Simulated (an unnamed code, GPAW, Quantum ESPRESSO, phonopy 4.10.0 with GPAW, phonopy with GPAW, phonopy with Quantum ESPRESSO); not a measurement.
# HfO2 (Fm-3m): converging finite-displacement phonons, part 2 of 3

Wanted: convergence of finite-displacement phonons of HfO2 (Fm-3m).

Quantum ESPRESSO 7.5; DFT LDA, scalar-relativistic, plane waves, JTH PAW pseudopotentials (first level; the others are named where they enter).

So far, highest optical zone-centre mode (no LO-TO term) (cm⁻¹): step 5 (force constants by phonopy, Quantum ESPRESSO LDA (own cell)) 608; step 7 (from forces to phonons, shift 0.02 Å, LDA, phonopy 4.10.0 with GPAW) 611.

### Step 8. Side by side: Quantum ESPRESSO LDA JTH PAW 50 (own cell) and GPAW LDA 650, shift 0.02 A

Both runs label their modes, so like is set beside like.

Numbers from this step:

| Item | Value |
| --- | --- |
| root-mean-square difference | 3.91 cm⁻¹ |
| largest difference | 4.63 cm⁻¹ |

Optical modes, paired by symmetry label. Frequencies side by side, by row:

```
q (reciprocal lattice)  mode  Quantum ESPRESSO LDA JTH PAW 50 (own cell) (cm⁻¹)  GPAW LDA 650, shift 0.02 A (cm⁻¹)
                 0 0 0     4                                              266.9                              271.5
                 0 0 0     5                                              266.9                              271.5
                 0 0 0     6                                              266.9                              271.5
                 0 0 0     7                                              607.6                              610.6
                 0 0 0     8                                              607.6                              610.6
                 0 0 0     9                                              607.6                              610.6
```

The largest difference on the solved modes is 4.6 cm⁻¹, 0.76 % of the first level's highest frequency, on a mode that goes from 267 to 272 cm⁻¹.

### Step 9. Forces on displaced atoms, shift 0.001 Å

forces.py

```python
import os
import numpy as np
from ase.io import read, write
from gpaw import GPAW, PW, FermiDirac
from glob import glob
from ase.parallel import parprint, world

def calculator(label):
    return GPAW(mode=PW(650), xc='LDA', kpts={'size': (8, 8, 8), 'gamma': True}, occupations=FermiDirac(0.01),
                convergence={'forces': 1e-4, 'density': 1e-7}, maxiter=200, txt=label + '.txt')

forces = []
for name in sorted(glob('POSCAR-*')):
    atoms = read(name, format='vasp')
    atoms.calc = calculator(name.replace('POSCAR', 'disp'))
    forces.append(atoms.get_forces())
    parprint(name, 'energy', round(atoms.get_potential_energy(), 6), 'eV  largest force', round(float(abs(forces[-1]).max()), 5), 'eV/A', flush=True)
if world.rank == 0:
    np.save('forces.npy', np.array(forces))
```

POSCAR

```
Hf O 
 1.0000000000000000
     0.0000000000000000    2.4900002999999984    2.4900002999999993
     2.4900002999999997    0.0000000000000000    2.4900002999999993
     2.4900003000000002    2.4900002999999984    0.0000000000000000
 Hf  O  
   1   2
Direct
  0.0000000000000000  0.0000000000000000  0.0000000000000000
  0.2500000000000000  0.2500000000000000  0.2500000000000001
  0.7499999999999999  0.7500000000000001  0.7499999999999999
```

displace.py

```python
import phonopy
from phonopy.interface.calculator import read_crystal_structure, write_supercells_with_displacements

cell, info = read_crystal_structure('POSCAR', interface_mode='vasp')
ph = phonopy.Phonopy(cell, supercell_matrix=[1, 1, 1], primitive_matrix='P')
ph.generate_displacements(distance=0.001)
write_supercells_with_displacements('vasp', ph.supercell, ph.supercells_with_displacements)
ph.save('phonopy_disp.yaml')
print(len(ph.supercells_with_displacements), 'displaced supercells of', len(ph.supercell), 'atoms')
```

Launch:

```
$ python displace.py
$ mpirun -n 4 gpaw python forces.py
```

Output:

```text
POSCAR-001 energy -30.961783 eV  largest force 0.00519 eV/A
POSCAR-002 energy -30.961781 eV  largest force 0.00905 eV/A
```

The largest force components lie between 0.0052 and 0.0091 eV/Å.

### Step 10. Force constants by phonopy, shift 0.001 Å

phonons.py

```python
import numpy as np
import phonopy

ph = phonopy.load('phonopy_disp.yaml', produce_fc=False, is_nac=False)
f = np.load('forces.npy')
ph.forces = f - f.mean(axis=1, keepdims=True)
ph.produce_force_constants()
ph.symmetrize_force_constants()
ph.run_qpoints([[0, 0, 0]])
print('THz', np.round(ph.qpoints.frequencies[0], 3))
ph.set_irreps([0, 0, 0], degeneracy_tolerance=0.05)
ph.show_irreps()
```

Launch:

```
$ python phonons.py
```

Output:

```text
THz [ 0.     0.     0.     8.127  8.127  8.127 18.305 18.305 18.305]

-------------------------------
  Irreducible representations
-------------------------------
q-point: [0. 0. 0.]
Point group: m-3m
Point group at q-point: m-3m

Original rotation matrices:

     1         2         3         4         5         6
 --------  --------  --------  --------  --------  --------
  1  0  0  -1  0  0   1  1  1  -1 -1 -1   0  1  0   0 -1  0
  0  1  0   0 -1  0   0  0 -1   0  0  1   1  0  0  -1  0  0
  0  0  1   0  0 -1  -1  0  0   1  0  0  -1 -1 -1   1  1  1

     7         8         9        10        11        12
 --------  --------  --------  --------  --------  --------
[...]
13        14        15        16        17        18
 --------  --------  --------  --------  --------  --------
[...]
37        38        39        40        41        42
[...]
43        44        45        46        47        48
[...]
Transformation matrix:

 0.000  0.500  0.500
 0.500  0.000  0.500
 0.500  0.500  0.000

[...]
C4        S4       C4^2       sgh       C2        sgd
[...]
C4^2       sgh       C2        sgd       C3        S6
[...]
C2        sgd       C3        S6        C4        S4
[...]
C3        S6        C2        sgd       C3        S6
[...]
C4        S4        C3        S6        C4        S4
[...]
C3        S6        C2        sgd       C3        S6
 --------  --------  --------  --------  --------  --------
[...]
C2        sgd       C3        S6        C4        S4
 --------  --------  --------  --------  --------  --------
[...]
0  0 -1   0  0  1   0  0 -1   0  0  1   0  0 -1   0  0  1
  0 -1  0   0  1  0  -1  0  0   1  0  0   0  1  0   0 -1  0

Character table:

  1 (   0.000): T1u
    ( 3,   0.0) ( 3, 180.0) ( 1,   0.0) ( 1, 180.0) ( 1, 180.0) ( 1,   0.0)
    ( 1,   0.0) ( 1, 180.0) ( 1, 180.0) ( 1,   0.0) ( 1, 180.0) ( 1,   0.0)
    ( 1, 180.0) ( 1,   0.0) ( 1, 180.0) ( 1,   0.0) ( 0,   0.0) ( 0,   0.0)
[...]
4 (   8.127): T1u
[...]
7 (  18.305): T2g
[...]
( 0,   0.0) ( 0,   0.0) ( 1,   0.0) ( 1,   0.0) ( 0,   0.0) ( 0,   0.0)
    ( 1,   0.0) ( 1,   0.0) ( 0,   0.0) ( 0,   0.0) ( 1, 180.0) ( 1, 180.0)
```

The highest optical mode goes from 608 cm⁻¹ in the first run to 611 cm⁻¹ in the same cell.

### Step 11. The two compared: Quantum ESPRESSO LDA JTH PAW 50 (own cell) and GPAW LDA 650, shift 0.001 A

Worked out from the results:

- root-mean-square difference: 3.68 cm⁻¹
- largest difference: 4.23 cm⁻¹

Optical modes, paired by symmetry label. Frequencies side by side, by row:

```
q (reciprocal lattice)  mode  Quantum ESPRESSO LDA JTH PAW 50 (own cell) (cm⁻¹)  GPAW LDA 650, shift 0.001 A (cm⁻¹)
                 0 0 0     4                                              266.9                               271.1
                 0 0 0     5                                              266.9                               271.1
                 0 0 0     6                                              266.9                               271.1
                 0 0 0     7                                              607.6                               610.6
                 0 0 0     8                                              607.6                               610.6
                 0 0 0     9                                              607.6                               610.6
```

The largest difference on the solved modes is 4.2 cm⁻¹, 0.70 % of the first level's highest frequency, on a mode that goes from 267 to 271 cm⁻¹.

### Step 12. Forces on displaced atoms, shift 0.005 Å

forces.py is that of step 9.

POSCAR is that of step 9.

Changes to displace.py since step 9:

```diff
@@ -5,3 +5,3 @@
 ph = phonopy.Phonopy(cell, supercell_matrix=[1, 1, 1], primitive_matrix='P')
-ph.generate_displacements(distance=0.001)
+ph.generate_displacements(distance=0.005)
 write_supercells_with_displacements('vasp', ph.supercell, ph.supercells_with_displacements)
```

Launch:

```
$ python displace.py
$ mpirun -n 4 gpaw python forces.py
```

Output:

```text
POSCAR-001 energy -30.961695 eV  largest force 0.02593 eV/A
POSCAR-002 energy -30.961627 eV  largest force 0.04525 eV/A
```

The largest force components lie between 0.026 and 0.045 eV/Å.

### Step 13. From forces to phonons, shift 0.005 Å

phonons.py is that of step 10.

Launch:

```
$ python phonons.py
```

Output:

```text
THz [-0.     0.     0.     8.128  8.128  8.128 18.302 18.302 18.302]

-------------------------------
  Irreducible representations
-------------------------------
q-point: [0. 0. 0.]
Point group: m-3m
Point group at q-point: m-3m

Original rotation matrices:

     1         2         3         4         5         6
 --------  --------  --------  --------  --------  --------
  1  0  0  -1  0  0   1  1  1  -1 -1 -1   0  1  0   0 -1  0
  0  1  0   0 -1  0   0  0 -1   0  0  1   1  0  0  -1  0  0
  0  0  1   0  0 -1  -1  0  0   1  0  0  -1 -1 -1   1  1  1

     7         8         9        10        11        12
 --------  --------  --------  --------  --------  --------
[...]
13        14        15        16        17        18
 --------  --------  --------  --------  --------  --------
[...]
37        38        39        40        41        42
[...]
43        44        45        46        47        48
[...]
Transformation matrix:

 0.000  0.500  0.500
 0.500  0.000  0.500
 0.500  0.500  0.000

[...]
C4        S4       C4^2       sgh       C2        sgd
[...]
C4^2       sgh       C2        sgd       C3        S6
[...]
C2        sgd       C3        S6        C4        S4
[...]
C3        S6        C2        sgd       C3        S6
[...]
C4        S4        C3        S6        C4        S4
[...]
C3        S6        C2        sgd       C3        S6
 --------  --------  --------  --------  --------  --------
[...]
C2        sgd       C3        S6        C4        S4
 --------  --------  --------  --------  --------  --------
[...]
0  0 -1   0  0  1   0  0 -1   0  0  1   0  0 -1   0  0  1
  0 -1  0   0  1  0  -1  0  0   1  0  0   0  1  0   0 -1  0

Character table:

  1 (  -0.000): T1u
    ( 3,   0.0) ( 3, 180.0) ( 1,   0.0) ( 1, 180.0) ( 1, 180.0) ( 1,   0.0)
    ( 1,   0.0) ( 1, 180.0) ( 1, 180.0) ( 1,   0.0) ( 1, 180.0) ( 1,   0.0)
    ( 1, 180.0) ( 1,   0.0) ( 1, 180.0) ( 1,   0.0) ( 0,   0.0) ( 0,   0.0)
[...]
4 (   8.128): T1u
[...]
7 (  18.302): T2g
[...]
( 0,   0.0) ( 0,   0.0) ( 1,   0.0) ( 1,   0.0) ( 0,   0.0) ( 0,   0.0)
    ( 1,   0.0) ( 1,   0.0) ( 0,   0.0) ( 0,   0.0) ( 1, 180.0) ( 1, 180.0)
```

The highest optical mode goes from 607.6 cm⁻¹ in the first run to 610.5 cm⁻¹ in the same cell.

### Step 14. Side by side: Quantum ESPRESSO LDA JTH PAW 50 (own cell) and GPAW LDA 650, shift 0.005 A

Numbers from this step:

```
root-mean-square difference : 3.65 cm⁻¹
largest difference          : 4.25 cm⁻¹
```

Optical modes, paired by symmetry label. Frequencies side by side, by row:

```
q (reciprocal lattice)  mode  Quantum ESPRESSO LDA JTH PAW 50 (own cell) (cm⁻¹)  GPAW LDA 650, shift 0.005 A (cm⁻¹)
                 0 0 0     4                                              266.9                               271.1
                 0 0 0     5                                              266.9                               271.1
                 0 0 0     6                                              266.9                               271.1
                 0 0 0     7                                              607.6                               610.5
                 0 0 0     8                                              607.6                               610.5
                 0 0 0     9                                              607.6                               610.5
```

The largest difference on the solved modes is 4.2 cm⁻¹, 0.70 % of the first level's highest frequency, on a mode that goes from 267 to 271 cm⁻¹.

### Step 15. Forces on displaced atoms, shift 0.05 Å

forces.py is that of step 12.

POSCAR is that of step 12.

Changes to displace.py since step 12:

```diff
@@ -5,3 +5,3 @@
 ph = phonopy.Phonopy(cell, supercell_matrix=[1, 1, 1], primitive_matrix='P')
-ph.generate_displacements(distance=0.005)
+ph.generate_displacements(distance=0.05)
 write_supercells_with_displacements('vasp', ph.supercell, ph.supercells_with_displacements)
```

Launch:

```
$ python displace.py
$ mpirun -n 4 gpaw python forces.py
```

Output:

```text
POSCAR-001 energy -30.952517 eV  largest force 0.26508 eV/A
POSCAR-002 energy -30.945761 eV  largest force 0.45415 eV/A
```

The largest force components lie between 0.27 and 0.45 eV/Å.

### Step 16. From forces to phonons, shift 0.05 Å

phonons.py is that of step 13.

Launch:

```
$ python phonons.py
```

Output:

```text
THz [-0.     0.     0.     8.203  8.203  8.203 18.324 18.324 18.324]

-------------------------------
  Irreducible representations
-------------------------------
q-point: [0. 0. 0.]
Point group: m-3m
Point group at q-point: m-3m

Original rotation matrices:

     1         2         3         4         5         6
 --------  --------  --------  --------  --------  --------
  1  0  0  -1  0  0   1  1  1  -1 -1 -1   0  1  0   0 -1  0
  0  1  0   0 -1  0   0  0 -1   0  0  1   1  0  0  -1  0  0
  0  0  1   0  0 -1  -1  0  0   1  0  0  -1 -1 -1   1  1  1

     7         8         9        10        11        12
 --------  --------  --------  --------  --------  --------
[...]
13        14        15        16        17        18
 --------  --------  --------  --------  --------  --------
[...]
37        38        39        40        41        42
[...]
43        44        45        46        47        48
[...]
Transformation matrix:

 0.000  0.500  0.500
 0.500  0.000  0.500
 0.500  0.500  0.000

[...]
C4        S4       C4^2       sgh       C2        sgd
[...]
C4^2       sgh       C2        sgd       C3        S6
[...]
C2        sgd       C3        S6        C4        S4
[...]
C3        S6        C2        sgd       C3        S6
[...]
C4        S4        C3        S6        C4        S4
[...]
C3        S6        C2        sgd       C3        S6
 --------  --------  --------  --------  --------  --------
[...]
C2        sgd       C3        S6        C4        S4
 --------  --------  --------  --------  --------  --------
[...]
0  0 -1   0  0  1   0  0 -1   0  0  1   0  0 -1   0  0  1
  0 -1  0   0  1  0  -1  0  0   1  0  0   0  1  0   0 -1  0

Character table:

  1 (  -0.000): T1u
    ( 3,   0.0) ( 3, 180.0) ( 1,   0.0) ( 1, 180.0) ( 1, 180.0) ( 1,   0.0)
    ( 1,   0.0) ( 1, 180.0) ( 1, 180.0) ( 1,   0.0) ( 1, 180.0) ( 1,   0.0)
    ( 1, 180.0) ( 1,   0.0) ( 1, 180.0) ( 1,   0.0) ( 0,   0.0) ( 0,   0.0)
[...]
4 (   8.203): T1u
[...]
7 (  18.324): T2g
[...]
( 0,   0.0) ( 0,   0.0) ( 1,   0.0) ( 1,   0.0) ( 0,   0.0) ( 0,   0.0)
    ( 1,   0.0) ( 1,   0.0) ( 0,   0.0) ( 0,   0.0) ( 1, 180.0) ( 1, 180.0)
```

The highest optical mode goes from 608 cm⁻¹ in the first run to 611 cm⁻¹ in the same cell.

### Step 17. Side by side: Quantum ESPRESSO LDA JTH PAW 50 (own cell) and GPAW LDA 650, shift 0.05 A

Numbers from this step:

```yaml
root_mean_square_difference: 5.44 cm⁻¹
largest_difference: 6.76 cm⁻¹
```

Optical modes, paired by symmetry label. Frequencies side by side, by row:

```
q (reciprocal lattice)  mode  Quantum ESPRESSO LDA JTH PAW 50 (own cell) (cm⁻¹)  GPAW LDA 650, shift 0.05 A (cm⁻¹)
                 0 0 0     4                                              266.9                              273.6
                 0 0 0     5                                              266.9                              273.6
                 0 0 0     6                                              266.9                              273.6
                 0 0 0     7                                              607.6                              611.2
                 0 0 0     8                                              607.6                              611.2
                 0 0 0     9                                              607.6                              611.2
```

The largest difference on the solved modes is 6.8 cm⁻¹, 1.1 % of the first level's highest frequency, on a mode that goes from 267 to 274 cm⁻¹.

### Step 18. Displaced cells, shift 0.1 Å

forces.py is that of step 15.

POSCAR is that of step 15.

Changes to displace.py since step 15:

```diff
@@ -5,3 +5,3 @@
 ph = phonopy.Phonopy(cell, supercell_matrix=[1, 1, 1], primitive_matrix='P')
-ph.generate_displacements(distance=0.05)
+ph.generate_displacements(distance=0.1)
 write_supercells_with_displacements('vasp', ph.supercell, ph.supercells_with_displacements)
```

Launch:

```
$ python displace.py
$ mpirun -n 4 gpaw python forces.py
```

Output:

```text
POSCAR-001 energy -30.923496 eV  largest force 0.5641 eV/A
POSCAR-002 energy -30.897315 eV  largest force 0.91871 eV/A
```

The largest force components lie between 0.56 and 0.92 eV/Å.

### Step 19. From forces to phonons, shift 0.1 Å

phonons.py is that of step 16.

Launch:

```
$ python phonons.py
```

Output:

```text
THz [-0.     0.     0.     8.423  8.423  8.423 18.393 18.393 18.393]

-------------------------------
  Irreducible representations
-------------------------------
q-point: [0. 0. 0.]
Point group: m-3m
Point group at q-point: m-3m

Original rotation matrices:

     1         2         3         4         5         6
 --------  --------  --------  --------  --------  --------
  1  0  0  -1  0  0   1  1  1  -1 -1 -1   0  1  0   0 -1  0
  0  1  0   0 -1  0   0  0 -1   0  0  1   1  0  0  -1  0  0
  0  0  1   0  0 -1  -1  0  0   1  0  0  -1 -1 -1   1  1  1

     7         8         9        10        11        12
 --------  --------  --------  --------  --------  --------
[...]
13        14        15        16        17        18
 --------  --------  --------  --------  --------  --------
[...]
37        38        39        40        41        42
[...]
43        44        45        46        47        48
[...]
Transformation matrix:

 0.000  0.500  0.500
 0.500  0.000  0.500
 0.500  0.500  0.000

[...]
C4        S4       C4^2       sgh       C2        sgd
[...]
C4^2       sgh       C2        sgd       C3        S6
[...]
C2        sgd       C3        S6        C4        S4
[...]
C3        S6        C2        sgd       C3        S6
[...]
C4        S4        C3        S6        C4        S4
[...]
C3        S6        C2        sgd       C3        S6
 --------  --------  --------  --------  --------  --------
[...]
C2        sgd       C3        S6        C4        S4
 --------  --------  --------  --------  --------  --------
[...]
0  0 -1   0  0  1   0  0 -1   0  0  1   0  0 -1   0  0  1
  0 -1  0   0  1  0  -1  0  0   1  0  0   0  1  0   0 -1  0

Character table:

  1 (  -0.000): T1u
    ( 3,   0.0) ( 3, 180.0) ( 1,   0.0) ( 1, 180.0) ( 1, 180.0) ( 1,   0.0)
    ( 1,   0.0) ( 1, 180.0) ( 1, 180.0) ( 1,   0.0) ( 1, 180.0) ( 1,   0.0)
    ( 1, 180.0) ( 1,   0.0) ( 1, 180.0) ( 1,   0.0) ( 0,   0.0) ( 0,   0.0)
[...]
4 (   8.423): T1u
[...]
7 (  18.393): T2g
[...]
( 0,   0.0) ( 0,   0.0) ( 1,   0.0) ( 1,   0.0) ( 0,   0.0) ( 0,   0.0)
    ( 1,   0.0) ( 1,   0.0) ( 0,   0.0) ( 0,   0.0) ( 1, 180.0) ( 1, 180.0)
```

The highest optical mode goes from 608 cm⁻¹ in the first run to 614 cm⁻¹ in the same cell.

### Step 20. Side by side: Quantum ESPRESSO LDA JTH PAW 50 (own cell) and GPAW LDA 650, shift 0.1 A

Worked out from the results:

```
root-mean-square difference : 10.83 cm⁻¹
largest difference          : 14.1 cm⁻¹
```

Optical modes, paired by symmetry label. Frequencies side by side, by row:

```
q (reciprocal lattice)  mode  Quantum ESPRESSO LDA JTH PAW 50 (own cell) (cm⁻¹)  GPAW LDA 650, shift 0.1 A (cm⁻¹)
                 0 0 0     4                                              266.9                               281
                 0 0 0     5                                              266.9                               281
                 0 0 0     6                                              266.9                               281
                 0 0 0     7                                              607.6                             613.5
                 0 0 0     8                                              607.6                             613.5
                 0 0 0     9                                              607.6                             613.5
```

The largest difference on the solved modes is 14.1 cm⁻¹, 2.3 % of the first level's highest frequency, on a mode that goes from 267 to 281 cm⁻¹.

### Step 21. Displaced cells, shift 0.2 Å

forces.py is that of step 18.

POSCAR is that of step 18.

Changes to displace.py since step 18:

```diff
@@ -5,3 +5,3 @@
 ph = phonopy.Phonopy(cell, supercell_matrix=[1, 1, 1], primitive_matrix='P')
-ph.generate_displacements(distance=0.1)
+ph.generate_displacements(distance=0.2)
 write_supercells_with_displacements('vasp', ph.supercell, ph.supercells_with_displacements)
```

Launch:

```
$ python displace.py
$ mpirun -n 4 gpaw python forces.py
```

Output:

```text
POSCAR-001 energy -30.790248 eV  largest force 1.3797 eV/A
POSCAR-002 energy -30.698091 eV  largest force 1.91862 eV/A
```

The largest force components lie between 1.4 and 1.9 eV/Å.

(Part 2 of 3 ends here.)

[Host names and launcher messages were left out of these logs when they were recorded.]

[Logs are printed without paths, hosts, clocks, repeated set-up lines and the standing remarks that a program may print on its own settings, such as how far it seeks lower states.]

[Hosts, paths, dates, database ids (printed as entryN), source tags and the programs' standing remarks are cut or masked in the printed files.]
